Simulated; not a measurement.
# Effective band structure of Be5Pt with a Be vacancy, part 3 of 3

How much of the parent's band structure survives the defect in Be5Pt with a Be vacancy? Spin–orbit coupling is left out of the bands throughout.

DFT, PBEsol, plane-wave PAW, default files, scalar-relativistic.

So far. Step 2 (The host crystal): At -1.9 GPa the cell is away from the equilibrium volume of this level: left free, it would shrink.

### 4. Effective bands (continued)

Valence density in the ac plane at fractional y = 0.624, through the centre, with atoms of Be within 0.45 Å of it. It is the smooth field of the valence electrons, not physical close to the nuclei.

Ten steps, logarithmic in the rise over the least value, from '_' (0.1 e/Å³) to '@' (2.7 e/Å³), each cell a mean:
```
====--====++**%%@@%%##++--::::::--
==--::====++**######**++==------==
==----====++++++++++++====------==
============++++==================
++++==================--==========
**++++++====::--====------====++**
%%##**++====::--======--====++**##
@@%%**++====================++##@@
@@%%**++====================++##@@
%%##**==============----==++++**%%
**++++====----======::::======++**
==========----======----====--====
------==================----::::::
::::----======++++++++==--::..__..
::------====++******++==--..______
::----====++**##%%%%**++--..____..
--========++##@@@@@@##++--::....::
```
Columns run along a (6.0 Å), rows up along c (6.0 Å). Atoms in or near the plane, at fractional coordinates: Be at (0.64, 0.36), Be at (0.11, 0.89), Be at (0.38, 0.62).

Electrostatic potential energy in the ac plane at fractional y = 0.624, through the centre, with atoms of Be within 0.45 Å of it. With pseudopotentials it is smooth inside the atoms' cores, unlike the true potential.

Values in eV, 9 rows by 16 columns, each cell a mean:
```
 -2 -22 -24  -8   8  10   2 -10 -13  -1  10  13  14  14  14  11
  1 -15 -17  -3   9  11  10   9  10  11  11   8   7  10  12  11
 10   9  10  10   4  -9 -14  -3  10  12  10   7   5   9  11  11
-10  -1   9  10  -1 -22 -26 -14   7  12  12  12  12  11   5  -6
-23 -10   6  12  11   6   4   8   9   2  -2   4  10  10   1 -18
  4   8  11  11  10  11  12  11   2 -22 -28 -18   4  11  10   6
 15  13  11   6   4   8  11  12   9  -1  -6   1  11  14  15  15
 15  14  12  10   9  10  10   7   7   9  12  14  15  16  16  16
 12   9   8  10  12  10  -1 -18 -20  -5   9  14  16  16  16  15
```
Columns run along a (6.0 Å; values clipped at the 3rd and 97th percentile), rows up along c (6.0 Å). Atoms in or near the plane, at fractional coordinates: Be at (0.64, 0.36), Be at (0.11, 0.89), Be at (0.38, 0.62).

ELF in the ac plane at fractional y = 0.624, through the centre, with atoms of Be within 0.45 Å of it. It is the smooth field of the valence electrons, not physical close to the nuclei.

Ten even steps from '0' (0.00) to '9' (0.66), each cell a mean:
```
52137645665554457
30016755545676567
40027876556776677
64468887767765787
67788534666556776
45687100366557765
55576100477667655
75567313897666556
75456668985467556
55566668851048755
55676666620028765
56775556631036655
45665566776555433
34666776678863111
35677765456652101
56787655655542113
66677546765543235
```
Columns run along a (6.0 Å), rows up along c (6.0 Å). Atoms in or near the plane, at fractional coordinates: Be at (0.64, 0.36), Be at (0.11, 0.89), Be at (0.38, 0.62).

The spectra weight each projected shell by its atomic cross section (Dirac–Hartree–Slater) and angular factor, for unpolarised light with the analyser at 54.7° from the beam. Broadening, on top of any smearing of the DOS itself: a Gaussian of 0.35 eV and a Lorentzian of 0.2 eV plus 0.08 times the binding energy (full widths), Fermi edge at 300 K. Curves are cut 10 eV under the photon energy, above any shell that the free atom's threshold puts out of reach, or at the lower edge of the window: 11.2 eV at 21.2 eV, 12.3 eV at 40.8 eV, 12.3 eV at 1486.7 eV, 12.3 eV at 2150 eV and 12.3 eV at 5414.7 eV. A star in tables and legends marks shells that hold the states left over by the projection (17.0 % of the filled ones), a stand-in for orbitals that the files don't project on. Dipole terms alone, which is rough above 3 keV; no background, satellites or final-state effects.

Share of each shell in the spectrum's area (%), by photon energy:

```csv
shell,21.2 eV,40.8 eV,1486.7 eV,2150 eV,5414.7 eV
Be 2s,9.8,5.2,1.2,0.8,0.4
Pt 6s,0.2,0.1,1.8,2.0,3.9
Pt 5d,86.5,93.9,96.8,96.9,95.2
Be 2p*,3.2,0.7,0.0,0.0,0.0
```

States with weight above 0.08 nearest the zero at Γ of the zone, within the window kept, -8.9 to 2.0 eV (levels that the program groups as degenerate share a row):

```csv
E (eV),"weight, total"
-4.76,0.84
-4.51,1.02
-3.10,0.13
-3.02,0.14
-2.79,0.77
-0.53,0.12
0.43,0.74
0.60,1.58
0.97,0.35
1.73,0.20
```

States with weight above 0.08 nearest the zero at X of the zone, within the window kept, -8.9 to 2.0 eV (levels that the program groups as degenerate share a row):

```csv
E (eV),"weight, total"
-3.57,0.66
-3.50,0.66
-3.10,0.29
-3.02,0.62
-1.34,0.66
-0.53,0.29
0.43,0.09
0.60,0.14
0.97,0.55
1.73,0.27
```

States with weight above 0.08 nearest the zero at K of the zone, within the window kept, -8.9 to 2.0 eV (levels that the program groups as degenerate share a row):

```csv
E (eV),"weight, total"
-3.33,0.84
-3.10,0.68
-2.74,0.22
-2.47,0.09
-2.33,0.56
-1.98,0.35
-0.99,0.56
-0.57,0.26
-0.17,0.20
1.48,0.26
```

The largest force component on a free atom is 0.032 eV/Å, a little over the usual target of 0.03 eV/Å. At the Fermi level the DOS is 4.03 states/eV a cell.

### 5. Summary of results

```yaml
least_gap_of_the_main_run_on_its_meshes_and_path: under 0.05 eV or none
weight_of_the_stored_levels_near_the_edges_6_ev_each_way_at_most_held_by_levels_of_under_half_a_state: 51 %, in 22.7 levels a point
strongest_listed_peak_within_13_ev_of_the_zero_at_1486p7_ev: 4.0 eV binding, mostly Pt 5d
strongest_listed_peak_within_13_ev_of_the_zero_at_21p2_ev: 4.0 eV binding, mostly Pt 5d
pt_5d_centre_of_the_filled_part: -4.27 eV (9.3 states an atom)
```

**Reading.** In Be5Pt with a Be vacancy, 19 % of the unfolded weight of the stored levels near the edges (6 eV each way at most) lies in levels of weight 0.8 or more, which follow one band of the small cell, and 51 % in levels under 0.5 (counting the strongest levels, 40 or so a point); close or degenerate levels can share a band's weight without a visible splitting, and the cell has no clear gap on its mesh. At 21.2 eV the valence spectrum has its highest listed peaks within 10.8 eV at 2.1 eV (Pt 5d) and 4.0 eV (Pt 5d). At 1486.7 eV the valence spectrum has its highest listed peak within 11.9 eV at 4.0 eV (Pt 5d). The shell named is the one with most of the intensity, cross sections included, not always the one with most states there. The structure comes from a computed Materials Project entry, not from a measurement. Spin–orbit coupling is left out, which matters for the heavy atoms here. Point labels of the unfolded spectra are those of the small cell's ideal zone; band tables of other cells use their own zones, and a strained cell shifts the points a little. One cell of 23 atoms and one direction of each star were sampled; over many such cells the split levels would merge into broadened bands.

Wall times in the study that this comes from, which may hold more runs than are used here (PBEsol, cutoff 420 eV), all on 2 threads of Arm Neoverse V1, shared host:

| run | formula | atoms | k-mesh | wall time |
| --- | --- | --- | --- | --- |
| SCF | Be5Pt | 6 | 8×8×8 | 1.4 s |
| relaxation of atoms | Be19Pt4 | 23 | 6×6×6 | 74 s |
| SCF, states at listed k-points and DOS | Be19Pt4 | 23 | 6×6×6 | 91 s |

[Logs are printed without paths, hosts, clocks, repeated set-up lines and the standing remarks that a program may print on its own settings, such as how far it seeks lower states.]

[Hosts, paths, dates, database ids (printed as entryN), source tags and the programs' standing remarks are cut or masked in the printed files.]

[Maps of the electrostatic potential energy from the program leave out the sawtooth potential of an applied field or a dipole correction, so their vacuum need not be flat; work functions include it.]
